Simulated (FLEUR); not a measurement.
## Magnetic state of FeP from several starts

Aim: find out whether FeP carries moments, and which collinear order costs least.

Calculated with FLEUR MaX-R8.1; PBE; all-electron FLAPW, Dirac cores, scalar-relativistic bands.

The experiments to compare with:

“Anisotropic hyperfine interactions in FeP studied by 57Fe Mossbauer spectroscopy and 31P NMR” (2015, arxiv:1509.06953) quotes from earlier work for FeP, MnP-type orthorhombic, helimagnetic (earlier literature work): moment (Fe2 moment in the two-site helical model) 0.46 μB [literature value from one of two magnetic models that the neutron data could not …].

## 1. Set-up

It takes space group Pnma (No. 62, orthorhombic). The conventional cell has a = 5.187 Å, b = 3.093 Å, c = 5.793 Å, α = 90.00°, β = 90.00°, γ = 90.00°. Nearest to Fe lie 6 P at 2.26 to 2.35 Å. P has 6 Fe at 2.26 to 2.35 Å nearest. Farther neighbours are not listed.

Coordinates:

```cif
data_structure
_symmetry_space_group_name_H-M 'Pnma'
_symmetry_Int_Tables_number 62
_cell_length_a 5.1870
_cell_length_b 3.0930
_cell_length_c 5.7930
_cell_angle_alpha 90.000
_cell_angle_beta 90.000
_cell_angle_gamma 90.000
_cell_volume 92.94
loop_
_atom_site_label
_atom_site_type_symbol
_atom_site_symmetry_multiplicity
_atom_site_Wyckoff_symbol
_atom_site_fract_x
_atom_site_fract_y
_atom_site_fract_z
_atom_site_occupancy
Fe1 Fe 4 c 0.99500 0.75000 0.20000 1
P1 P 4 c 0.81000 0.75000 0.57000 1
```

## 2. Order 1, typed as ferro ++++

The parallel start is the test of whether parallel moments hold.

inpgen writes inp.xml from crystal.txt; cutoffs, mixing, functional, smearing and local orbitals are then set in the file. The k list default-1 (kpts.xml, not shown) is a Γ-centred 6×10×6 mesh; where the ranks do not divide the number of points, some are split in two of half the weight.

inp.xml reads:

```
<?xml version="1.0" encoding="UTF-8" standalone="no"?>
<fleurInput fleurInputVersion="0.39">
   <comment>
      FeP
   </comment>
   <calculationSetup>
      <cutoffs Kmax="4.4" Gmax="13.2" GmaxXC="13.2" numbands="0"/>
      <scfLoop itmax="90" minDistance="0.00002" maxIterBroyd="15" imix="Anderson" alpha="0.05" precondParam="0.0" spinf="2.0" sdNocoIR="T"/>
      <coreElectrons ctail="T" frcor="F" kcrel="0" coretail_lmax="0"/>
      <xcFunctional name="pbe" relativisticCorrections="F"/>
      <magnetism jspins="2"/>
      <soc l_soc="F" theta="0.0" phi="0.0" spav="F"/>
      <expertModes spex="0" secvar="F"/>
      <geometryOptimization l_f="F" forcealpha="1.0" forcemix="BFGS" epsdisp="0.00001" epsforce="0.00001"/>
      <ldaU l_linMix="F" mixParam="0.05" spinf="1.0"/>
   </calculationSetup>
   <cell>
      <bzIntegration valenceElectrons="84.0" mode="hist" fermiSmearingEnergy="0.00183747">
         <kPointListSelection listName="default-1"/>
         <xi:include xmlns:xi="http://www.w3.org/2001/XInclude" href="kpts.xml"> </xi:include>
      </bzIntegration>
      <xi:include xmlns:xi="http://www.w3.org/2001/XInclude" href="sym.xml"> </xi:include>
      <bulkLattice scale="1.0">
         <bravaisMatrix>
            <row-1>    9.8020094083002007     0.0000000000000000     0.0000000000000000</row-1>
            <row-2>    0.0000000000000000     5.8449229033877996     0.0000000000000000</row-2>
            <row-3>    0.0000000000000000     0.0000000000000000    10.9471834398077998</row-3>
         </bravaisMatrix>
      </bulkLattice>
   </cell>
   <atomSpecies>
      <species name="Iron (Fe) 2.800" element="Fe" atomicNumber="26">
         <mtSphere radius="2.45" gridPoints="811" logIncrement="0.015"/>
         <atomicCutoffs lmax="10" lnonsphr="8"/>
         <electronConfig flipSpins="F">
            <coreConfig>(1s1/2) (2s1/2) (2p1/2) (2p3/2)</coreConfig>
            <valenceConfig>(3s1/2) (3p1/2) (3p3/2) (4s1/2) (3d3/2) (3d5/2)</valenceConfig>
            <stateOccupation state="(3d3/2)" spinUp="1.4" spinDown="1.0"/>
            <stateOccupation state="(3d5/2)" spinUp="3.0" spinDown="0.6"/>
         </electronConfig>
         <energyParameters s="4" p="4" d="3" f="4"/>
         <lo type="SCLO" l="0" n="3" eDeriv="0"/>
         <lo type="SCLO" l="1" n="3" eDeriv="0"/>
      </species>
      <species name="Phosphorous (P)" element="P" atomicNumber="15">
         <mtSphere radius="1.65" gridPoints="547" logIncrement="0.021"/>
         <atomicCutoffs lmax="6" lnonsphr="4"/>
         <electronConfig flipSpins="F">
            <coreConfig>(1s1/2) (2s1/2) (2p1/2) (2p3/2)</coreConfig>
            <valenceConfig>(3s1/2) (3p1/2) (3p3/2)</valenceConfig>
            <stateOccupation state="(3p1/2)" spinUp="0.500000" spinDown="0.500000"/>
            <stateOccupation state="(3p3/2)" spinUp="1.000000" spinDown="1.000000"/>
         </electronConfig>
         <energyParameters s="3" p="3" d="3" f="4"/>
      </species>
   </atomSpecies>
   <atomGroups>
      <atomGroup species="Iron (Fe) 2.800">
         <relPos label="                   1">-.0050000000 -1.000/4.000 1.000/5.000</relPos>
         <relPos label="                   2">.0050000000 1.000/4.000 -1.000/5.000</relPos>
         <relPos label="                   3">-.4950000000 1.000/4.000 -3.000/10.000</relPos>
         <relPos label="                   4">.4950000000 -1.000/4.000 3.000/10.000</relPos>
         <force calculate="T" relaxXYZ="TTT"/>
      </atomGroup>
      <atomGroup species="Phosphorous (P)">
         <relPos label="                   5">-.1900000000 -1.000/4.000 -.4300000000</relPos>
         <relPos label="                   6">.1900000000 1.000/4.000 .4300000000</relPos>
         <relPos label="                   7">-.3100000000 1.000/4.000 .0700000000</relPos>
         <relPos label="                   8">.3100000000 -1.000/4.000 -.0700000000</relPos>
         <force calculate="T" relaxXYZ="TTT"/>
      </atomGroup>
   </atomGroups>
   <output dos="F" band="F" slice="F">
      <bandDOS minEnergy="-.5*Htr" maxEnergy="0.5*Htr" sigma="0.015" storeEVData="T"/>
      <plotting iplot="0" polar="F">
         <plot TwoD="T" vec1="  1.0  0.0  0.0" vec2="  0.0  1.0  0.0" vec3="  0.0  0.0  1.0" zero="  0.0  0.0  0.0" file="plot"/>
      </plotting>
      <moessbauerParams electricFieldGradient="F" isomerShift="F" coreHyperfine="F" valenceHyperfine="F"/>
   </output>
</fleurInput>
```

crystal.txt reads:

```
FeP
&input film=F cartesian=F /
5.18700000000  0.00000000000  0.00000000000
0.00000000000  3.09300000000  0.00000000000
0.00000000000  0.00000000000  5.79300000000
1.8897261246
1.0 1.0 1.0

8
26 0.99500000000  0.75000000000  0.20000000000 : 2.800
26 0.00500000000  0.25000000000  0.80000000000 : 2.800
26 0.50500000000  0.25000000000  0.70000000000 : 2.800
26 0.49500000000  0.75000000000  0.30000000000 : 2.800
15 0.81000000000  0.75000000000  0.57000000000
15 0.19000000000  0.25000000000  0.43000000000
15 0.69000000000  0.25000000000  0.07000000000
15 0.31000000000  0.75000000000  0.93000000000

&kpt div1=6 div2=10 div3=6 gamma=T /
```

Started as:

```sh
$ OMP_NUM_THREADS=1 inpgen -f crystal.txt > inpgen.log  # inp.xml is then edited as shown
$ OMP_NUM_THREADS=1 mpirun -n 4 fleur_MPI > fleur.log
```

The log of the run:

```text
Welcome to FLEUR        (www.flapw.de)
      MaX-Release 8.1          (www.max-centre.eu)

 ========== k-point set info ==========
 Selected k-point list: default-1
 k-point list type: mesh
 6 x 10 x 6
 Number of k points: 96

 ------------Calculation Setup---------------------------
 Number of MPI-tasks      :            4
 Number of PE/node        :            4
 Number of OMP-threads    :            1
 k-points in parallel     :            4
 pe's per k-point         :            1
 No of k-point loops      :           24
 Eigenvalue solver        :       lapack
 Number of basis functions:          972
 Approximate size of matrices (H+S) per k-point:         0.014 GB
 --------------------------------------------------------
 Iteration:     1   Distance:      24.40434089 me/bohr^3
 Iteration:     2   Distance:      23.50957201 me/bohr^3
 Iteration:     3   Distance:      16.00156727 me/bohr^3
 Iteration:     4   Distance:      11.02058636 me/bohr^3
 Iteration:     5   Distance:      11.58158590 me/bohr^3
 Iteration:     6   Distance:       9.05755525 me/bohr^3
 Iteration:     7   Distance:       8.72662762 me/bohr^3
 Iteration:     8   Distance:       8.27374178 me/bohr^3
 Iteration:     9   Distance:       1.83503118 me/bohr^3
 Iteration:    10   Distance:       1.96476572 me/bohr^3
 Iteration:    11   Distance:       0.72483411 me/bohr^3
 Iteration:    12   Distance:       0.68125542 me/bohr^3
 Iteration:    13   Distance:       0.55101814 me/bohr^3
 Iteration:    14   Distance:       0.24578566 me/bohr^3
 Iteration:    15   Distance:       0.30560214 me/bohr^3
 Iteration:    16   Distance:       0.29566249 me/bohr^3
 Iteration:    17   Distance:       0.10314132 me/bohr^3
 Iteration:    18   Distance:       0.04891542 me/bohr^3
 Iteration:    19   Distance:       0.02587018 me/bohr^3
 Iteration:    20   Distance:       0.02391576 me/bohr^3
 Iteration:    21   Distance:       0.00867263 me/bohr^3
 Iteration:    22   Distance:       0.00322752 me/bohr^3
 Iteration:    23   Distance:       0.00329047 me/bohr^3
 Iteration:    24   Distance:       0.00078976 me/bohr^3
 Iteration:    25   Distance:       0.00023225 me/bohr^3
 Iteration:    26   Distance:       0.00029782 me/bohr^3
 Iteration:    27   Distance:       0.00004889 me/bohr^3
 Iteration:    28   Distance:       0.00001059 me/bohr^3

 ********************************************************************
 Run finished successfully
 Stop message:
   all done
 ********************************************************************

--- out.xml (last complete iteration) ---
<iteration numberForCurrentRun="   28" overallNumber="   28">
         <energyParameters units="Htr">
            <atomicEP atomType="1" spin="1" branch="4s" branchLowest="-2.76" branchHighest="1.62" value="0.2328747667"/>
            <atomicEP atomType="1" spin="1" branch="4p" branchLowest="-1.50" branchHighest="2.15" value="0.3598475758"/>
            <atomicEP atomType="1" spin="1" branch="3d" branchLowest="-9.99" branchHighest="0.49" value="0.3653372720"/>
            <atomicEP atomType="1" spin="1" branch="4f" branchLowest="-9.99" branchHighest="3.27" value="0.6687805792"/>
            <loAtomicEP atomType="1" spin="1" branch="3s" branchLowest="-29.42" branchHighest="-2.76" value="-2.7612938618"/>
            <loAtomicEP atomType="1" spin="1" branch="3p" branchLowest="-24.96" branchHighest="-1.50" value="-1.5159355580"/>
            <atomicEP atomType="2" spin="1" branch="3s" branchLowest="-5.76" branchHighest="2.50" value="-0.2696824402"/>
            <atomicEP atomType="2" spin="1" branch="3p" branchLowest="-3.94" branchHighest="3.00" value="-0.1009230348"/>
            <atomicEP atomType="2" spin="1" branch="3d" branchLowest="-9.99" branchHighest="3.13" value="0.0812823150"/>
            <atomicEP atomType="2" spin="1" branch="4f" branchLowest="-9.99" branchHighest="6.80" value="0.2439725285"/>
            <atomicEP atomType="1" spin="2" branch="4s" branchLowest="-2.74" branchHighest="1.64" value="0.2331551560"/>
            <atomicEP atomType="1" spin="2" branch="4p" branchLowest="-1.48" branchHighest="2.17" value="0.3589966260"/>
            <atomicEP atomType="1" spin="2" branch="3d" branchLowest="-9.99" branchHighest="0.51" value="0.3774296508"/>
            <atomicEP atomType="1" spin="2" branch="4f" branchLowest="-9.99" branchHighest="3.28" value="0.6670396834"/>
            <loAtomicEP atomType="1" spin="2" branch="3s" branchLowest="-29.41" branchHighest="-2.74" value="-2.7418220557"/>
            <loAtomicEP atomType="1" spin="2" branch="3p" branchLowest="-24.96" branchHighest="-1.48" value="-1.4969469977"/>
            <atomicEP atomType="2" spin="2" branch="3s" branchLowest="-5.76" branchHighest="2.50" value="-0.2717305493"/>
            <atomicEP atomType="2" spin="2" branch="3p" branchLowest="-3.94" branchHighest="3.00" value="-0.1030292110"/>
            <atomicEP atomType="2" spin="2" branch="3d" branchLowest="-9.99" branchHighest="3.13" value="0.0791547035"/>
            <atomicEP atomType="2" spin="2" branch="4f" branchLowest="-9.99" branchHighest="6.80" value="0.2418417196"/>
         </energyParameters>
         <bandgap value="0.0015387620" units="eV"/>
         <sumValenceSingleParticleEnergies value="-43.5084402610" units="Htr"/>
         <FermiEnergy value="0.4415233784" units="Htr"/>
         <valenceDensity>
            <mtCharges spin="1">
               <mtCharge atomType="1" total="8.1230661" s="1.2225992" p="3.3222980" d="3.5404173" f="0.0296710"/>
               <mtCharge atomType="2" total="0.8419612" s="0.3534552" p="0.4475703" d="0.0386955" f="0.0019820"/>
            </mtCharges>
            <mtCharges spin="2">
               <mtCharge atomType="1" total="7.6542494" s="1.2179828" p="3.3220811" d="3.0757987" f="0.0302247"/>
               <mtCharge atomType="2" total="0.8556232" s="0.3547272" p="0.4579812" d="0.0407600" f="0.0019286"/>
            </mtCharges>
            <spinDependentCharge spin="1" total="42.8537703" interstitial="6.9936610" mtSpheres="35.8601094"/>
            <spinDependentCharge spin="2" total="41.1462297" interstitial="7.1067391" mtSpheres="34.0394906"/>
            <totalCharge value="84.0000000000"/>
         </valenceDensity>
         <coreStates atomType="     1" atomicNumber=" 26" spin="1" kinEnergy="    574.8288288915" eigValSum="   -360.7793468839" lostElectrons=" 0.000000">
            <state n="1" l="0" j="0.5" energy="-256.4549783709" weight="1.0000000000"/>
            <state n="2" l="0" j="0.5" energy="-29.4229382479" weight="1.0000000000"/>
            <state n="2" l="1" j="0.5" energy="-25.2728862491" weight="1.0000000000"/>
            <state n="2" l="1" j="1.5" energy="-24.8142720080" weight="2.0000000000"/>
         </coreStates>
         <coreStates atomType="     1" atomicNumber=" 26" spin="2" kinEnergy="    574.9170496977" eigValSum="   -360.7511262497" lostElectrons=" 0.000000">
            <state n="1" l="0" j="0.5" energy="-256.4550085303" weight="1.0000000000"/>
            <state n="2" l="0" j="0.5" energy="-29.4143067325" weight="1.0000000000"/>
            <state n="2" l="1" j="0.5" energy="-25.2664724232" weight="1.0000000000"/>
            <state n="2" l="1" j="1.5" energy="-24.8076692819" weight="2.0000000000"/>
         </coreStates>
         <coreStates atomType="     2" atomicNumber=" 15" spin="1" kinEnergy="    167.2877512625" eigValSum="    -93.6129101843" lostElectrons=" 0.003758">
            <state n="1" l="0" j="0.5" energy="-75.9682226198" weight="1.0000000000"/>
            <state n="2" l="0" j="0.5" energy="-5.7755943917" weight="1.0000000000"/>
            <state n="2" l="1" j="0.5" energy="-3.9788265815" weight="1.0000000000"/>
            <state n="2" l="1" j="1.5" energy="-3.9451332956" weight="2.0000000000"/>
         </coreStates>
         <coreStates atomType="     2" atomicNumber=" 15" spin="2" kinEnergy="    167.2878157472" eigValSum="    -93.6139586345" lostElectrons=" 0.003761">
            <state n="1" l="0" j="0.5" energy="-75.9683800911" weight="1.0000000000"/>
            <state n="2" l="0" j="0.5" energy="-5.7757788065" weight="1.0000000000"/>
            <state n="2" l="1" j="0.5" energy="-3.9790623264" weight="1.0000000000"/>
            <state n="2" l="1" j="1.5" energy="-3.9453687052" weight="2.0000000000"/>
         </coreStates>
         <allElectronCharges>
            <spinDependentCharge spin="1" total="82.8537703" interstitial="7.0082851" mtSpheres="75.8454852"/>
            <spinDependentCharge spin="2" total="81.1462296" interstitial="7.1213781" mtSpheres="74.0248515"/>
            <totalCharge value="163.9999999613"/>
         </allElectronCharges>
         <magneticMomentsInMTSpheres units="muBohr">
            <globalMagMoment atomType="1" vec="0.00000   0.00000   0.46882"/>
            <localMagMoment atomType="1" vec="0.00000   0.00000   0.46882"/>
            <globalMagMoment atomType="2" vec="0.00000   0.00000  -0.01366"/>
            <localMagMoment atomType="2" vec="0.00000   0.00000  -0.01366"/>
         </magneticMomentsInMTSpheres>
         <moessbauerParams unitsHFF="kG" unitsIS="e/bohr^3" unitsEFG="Htr/bohr^2">
         </moessbauerParams>
         <totalEnergy value="    -6459.7968776116" units="Htr">
            <sumOfEigenvalues value="    -3678.5378080704">
               <coreElectrons value="-3635.0293678094"/>
               <valenceElectrons value="-43.5084402610"/>
            </sumOfEigenvalues>
            <densityCoulombPotentialIntegral value="-9801.5726415407"/>
            <densityEffectivePotentialIntegral value="-10212.4212873209"/>
            <chargeDenXCDenIntegral value="-316.9179634110"/>
            <FockExchangeEnergyValence value="0.0000000000"/>
            <FockExchangeEnergyCore value="0.0000000000"/>
            <atomTypeDependentContributions atomType="1">
               <electronNucleiInteractionDifferentMTs value="6101.7396848395"/>
               <MadelungTerm value="-24.7495295551"/>
            </atomTypeDependentContributions>
            <atomTypeDependentContributions atomType="2">
               <electronNucleiInteractionDifferentMTs value="1590.6713055514"/>
               <MadelungTerm value="-58.8155527347"/>
            </atomTypeDependentContributions>
            <tkbTimesEntropy value="0.0011113065"/>
            <freeEnergy value="-6459.7979889180"/>
            <extrapolationTo0K value="-6459.7974332648"/>
         </totalEnergy>
         <densityConvergence units="me/bohr^3">
            <chargeDensity spin="1" distance="0.0000073131"/>
            <chargeDensity spin="2" distance="0.0000072804"/>
            <overallChargeDensity distance="0.0000105920"/>
            <spinDensity distance="0.0000100389"/>
         </densityConvergence>
      </iteration>
```

It took 8.4 min on 4 MPI ranks of Intel Xeon Platinum 8488C (Sapphire Rapids), shared host; peak memory 0.59 GiB.

Spin moment in the muffin-tin sphere by atom:

```csv
atom,spin moment in the muffin-tin sphere (μB)
Fe1,0.469
Fe2,0.469
Fe3,0.469
Fe4,0.469
P5,-0.014
P6,-0.014
P7,-0.014
P8,-0.014
```

Read from the output:

| Item | Value |
| --- | --- |
| free energy | -175780.0581 eV |
| program's band gap on this mesh (in a metal only a level spacing) | 0.001539 eV |
| magnetization | 1.708 μB |
| final state | ferromagnetic |

After 28 cycles the largest moment stands at 0.469 μB.

(Part 1 of 3 ends here.)

[Logs and program files are shortened in this print: banners, set-up blocks, solver, clock and traceback lines can be left out without a mark of their own.]

[Logs are printed without paths, hosts, clocks, repeated set-up lines and the standing remarks that a program may print on its own settings, such as how far it seeks lower states.]

[Hosts, paths, dates, database ids (printed as entryN), source tags and the programs' standing remarks are cut or masked in the printed files.]

[Where a cell is said to come from a database of computed structures, the database is the Materials Project.]
